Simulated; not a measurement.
# How many bands does the GW gap of Cs2SnBr6 (Fm-3m) need?, part 2 of 2

How do accuracy and time trade against each other in G0W0 on Cs2SnBr6 (Fm-3m)?

G0W0 on LDA, plane waves, PAW. Known limits of the many-body steps: not at the basis limit; no spin-orbit coupling; coarse k mesh.

So far. Step 4 (989 empty bands, screening to 120 eV): Against the run with 2×2×2 mesh, 459 empty bands, screening to 72 eV, the gap moves by +0.04 eV.

### Step 5. Changing the frequency model: 2×2×2 mesh, 989 empty bands, screening to 120 eV, plasmon pole

A plasmon pole stands in for the full frequency dependence of the screening; this run shows what that costs in accuracy.

The input, input.yaml:

```yaml
crystal:
  lattice:
    - [0.0, 5.4931416073, 5.4931416073]
    - [5.4931416073, 0.0, 5.4931416073]
    - [5.4931416073, 5.4931416073, 0.0]
  atoms:
    - { symbol: Cs, position: [0.75, 0.75, 0.75] }
    - { symbol: Cs, position: [0.25, 0.25, 0.25] }
    - { symbol: Sn, position: [0.0, 0.0, 0.0] }
    - { symbol: Br, position: [0.23935161, 0.23935161, 0.76064839] }
    - { symbol: Br, position: [0.76064839, 0.76064839, 0.23935161] }
    - { symbol: Br, position: [0.76064839, 0.23935161, 0.23935161] }
    - { symbol: Br, position: [0.23935161, 0.76064839, 0.23935161] }
    - { symbol: Br, position: [0.23935161, 0.76064839, 0.76064839] }
    - { symbol: Br, position: [0.76064839, 0.23935161, 0.76064839] }
kpoints:
  mp_grid: { grid: [2, 2, 2] }
hamiltonian:
  xc: lda
scf:
  occupations: { method: fixed }
gw:
  n_empty_bands: 989
  ecut_chi: 120.0
  qp_bands: [v3, c3]
  qp_kpoints: band_edges
  screening: { model: godby_needs }
```

Command:

```
$ dft run input.yaml --threads 3 --pin off --max-ram 92160MiB --backend cuda --events-out ev --progress --plain --runs-dir out --devices 1 --max-vram 13GiB  # rebuilt from the run's record
```

Numbers of over 12 decimals in the logs are rounded to 6 here.

Log:

```text
GPUs: using 1 of 1 available (devices: 1).
[...]
GPU FFT provider: cuFFT
GPU libraries: cuBLAS 13.8.2, cuFFT 12.4.0, cuSOLVER 12.3.4
Crystal: 9 atoms, lattice volume = 331.507 Å³
Basis set: ecut = 420 eV, 6423 PW (Γ)
Bands: 46, of which v1, the nominal top of the filled ones, is band 37 counted from 1 (36 counted from 0)
Symmetry: 48 space group operations
[...]
k-points: 3 of 8
[...]
1    36      1.9979   -19.7646     2.4269   -16.2876  0.7841     0.9373     0.9478  root
[...]
2    37      2.2168   -19.9511     2.5035   -16.3565  0.7852     1.1158     1.1257  root
     2    38      4.5825   -12.8579    -3.0467   -17.0322  0.7989     5.7315     5.7100  root
     2    39      8.0541    -8.5115    -4.0898   -13.7607  0.7988     9.2128     9.2134  root
     2    40      8.0541    -8.5115    -4.0898   -13.7607  0.7988     9.2128     9.2134  root
[key lines of the parts left out:]
SCF converged after 7 iterations
Free energy (F): -33063.386157 eV
Fermi energy:    2.238090 eV
```

Run time: 23 s. Hardware: 1 × NVIDIA H100 80GB HBM3 (shared by 6 runs) with 3 threads of AMD EPYC 7R13 (Zen 3), shared host; peak memory 2.4 GiB.

This step gave:

```
bands summed                                 : 1026
plasmon-pole fit frequency                   : 17.54 eV
RPA ε∞ on this mesh (eigenvalues)            : 3.840, 3.840, 3.840
plane waves in the screening matrix          : 965
G0W0 gap on the mesh                         : 3.304 eV
k of the valence top                         : 0, 0, 0
k of the conduction bottom                   : 0, 0, 0
starting gap on the mesh                     : 1.230 eV
least direct G0W0 gap on the computed points : 3.304 eV
```

Against the run with 2×2×2 mesh, 989 empty bands, screening to 120 eV, the gap moves by +0.17 eV.

### Step 6. Changing the files and raising the bands: 2×2×2 mesh, 1466 empty bands, screening to 156 eV, hard PAW files

Other atomic data (hard PAW) test the pseudisation: the cutoff goes from 420 to 680 eV and the valence electrons from 74 to 142, which opens shells that were frozen. Bands and screening cutoff change too, so the step is no clean test of the files.

Edit input.yaml of step 5 so:

```diff
@@ -19,2 +19,3 @@
   xc: lda
+  pseudopotentials: { kind: paw, source: dft }
 scf:
@@ -22,6 +23,6 @@
 gw:
-  n_empty_bands: 989
-  ecut_chi: 120.0
+  n_empty_bands: 1466
+  ecut_chi: 156.0
   qp_bands: [v3, c3]
   qp_kpoints: band_edges
-  screening: { model: godby_needs }
+  screening: { model: contour_deformation }
```

Log:

```text
GPUs: using 1 of 1 available (devices: 1).
[...]
GPU FFT provider: cuFFT
GPU libraries: cuBLAS 13.8.2, cuFFT 12.4.0, cuSOLVER 12.3.4
Crystal: 9 atoms, lattice volume = 331.507 Å³
Basis set: ecut = 680 eV, 13371 PW (Γ)
Bands: 86, of which v1, the nominal top of the filled ones, is band 71 counted from 1 (70 counted from 0)
Symmetry: 48 space group operations
[...]
k-points: 3 of 8
[...]
2    70      3.0590   -19.3162     2.4612   -15.7306  0.7422     1.8341     1.9346  root ?
     2    71      3.6717   -19.9579     2.4405   -16.3644  0.7499     2.4069     2.5186  root ?
     2    72      6.0339   -12.8606    -3.3393   -17.0434  0.7729     6.9032     6.8774  root
     2    73      9.5073    -8.4987    -4.3199   -13.7523  0.7765    10.4839    10.4411  root
     2    74      9.5073    -8.4987    -4.3199   -13.7523  0.7765    10.4839    10.4411  root
[key lines of the parts left out:]
SCF converged after 10 iterations
Free energy (F): -56928.263497 eV
Fermi energy:    3.693014 eV
```

Wall time 26 s (1 × NVIDIA H100 80GB HBM3 (shared by 6 runs) with 3 threads); peak memory 3.7 GiB.

Numbers from this step:

* bands summed: 1537
* RPA ε∞ on this mesh (eigenvalues): 3.839, 3.839, 3.839
* plane waves in the screening matrix: 1459
* G0W0 gap on the mesh: 3.122 eV
* k of the valence top: 0, 0, 0
* k of the conduction bottom: 0, 0, 0
* starting gap on the mesh: 1.228 eV
* least direct G0W0 gap on the computed points: 3.122 eV

Against the run with 2×2×2 mesh, 989 empty bands, screening to 120 eV, the gap moves by −0.010 eV.

### Step 7. Convergence and cost

Times are wall times on 1 × NVIDIA H100 80GB HBM3 (shared by 6 runs) with 3 threads of AMD EPYC 7R13 (Zen 3), shared host, good to a factor of about two.

| mesh | files | frequency | bands summed | cutoff (eV) | start (eV) | G0W0 (eV) | time | host memory (GiB) |
| --- | --- | --- | --- | --- | --- | --- | --- | --- |
| 2×2×2 | default PAW | contour deformation | 199 | 36 | 1.230 | 3.179 | 6.2 s | 1.2 |
| 2×2×2 | default PAW | contour deformation | 496 | 72 | 1.230 | 3.088 | 8.6 s | 1.5 |
| 2×2×2 | default PAW | contour deformation | 1026 | 120 | 1.230 | 3.132 | 11 s | 2.1 |
| 2×2×2 | default PAW | plasmon pole | 1026 | 120 | 1.230 | 3.304 | 23 s | 2.4 |
| 2×2×2 | hard PAW | contour deformation | 1537 | 156 | 1.228 | 3.122 | 26 s | 3.7 |

The parts of the quasiparticle energy at the two band edges (eV; QP = start + Σx + Σc − Vxc):

```
       run               edge  start      Σx     Σc     Vxc     Z    QP
 199 bands        valence top   2.24  -20.03   3.08  -16.42  0.76  1.72
 199 bands  conduction bottom   3.47  -11.08  -2.36  -14.87  0.79  4.89
 496 bands        valence top   2.24  -20.03   2.77  -16.42  0.75  1.40
 496 bands  conduction bottom   3.47  -11.08  -2.76  -14.87  0.78  4.49
1026 bands        valence top   2.24  -20.03   2.53  -16.42  0.75  1.16
1026 bands  conduction bottom   3.47  -11.08  -2.96  -14.87  0.78  4.29
```

### Step 8. Summary of results

```json
{"199 bands, 36 eV": "3.179 eV", "496 bands, 72 eV": "3.088 eV", "1026 bands, 120 eV": "3.132 eV", "mesh and start": "2×2×2, LDA"}
```

What this shows: From 199 to 1026 bands the gap moves by −0.05 eV. Σc changes by −0.55 eV at the valence top and −0.60 eV at the conduction bottom, so the levels themselves move more than the gap between them. The gap turns back along the series, so no limit is drawn from it. The plasmon-pole model gives +0.17 eV against contour deformation, 9 % of the correction, and saved no time in this program. With hard PAW files and 1537 bands the gap is 3.12 eV. The 2×2×2 mesh is coarse for this cell (its supercell is 16 Å along the shortest edge). The RPA ε∞ on it, from the LDA start, is 3.84; such meshes misread the long-range screening, most where the gap is narrow. The many-body steps are scalar-relativistic: spin-orbit coupling is not in them.

[Paths, hosts, dates, memory and timing lines, banners, echoed tables and standing remarks are left out of the program output.]

[Logs are printed without paths, hosts, clocks, repeated set-up lines and the standing remarks that a program may print on its own settings, such as how far it seeks lower states.]

[Runs of the session that timed out or met a known fault of the program may be left out.]

[Cells called generated may have been cut or substituted from an entry of the Crystallography Open Database or the Materials Project.]

[Hosts, paths, dates, database ids (printed as entryN), source tags and the programs' standing remarks are cut or masked in the printed files.]
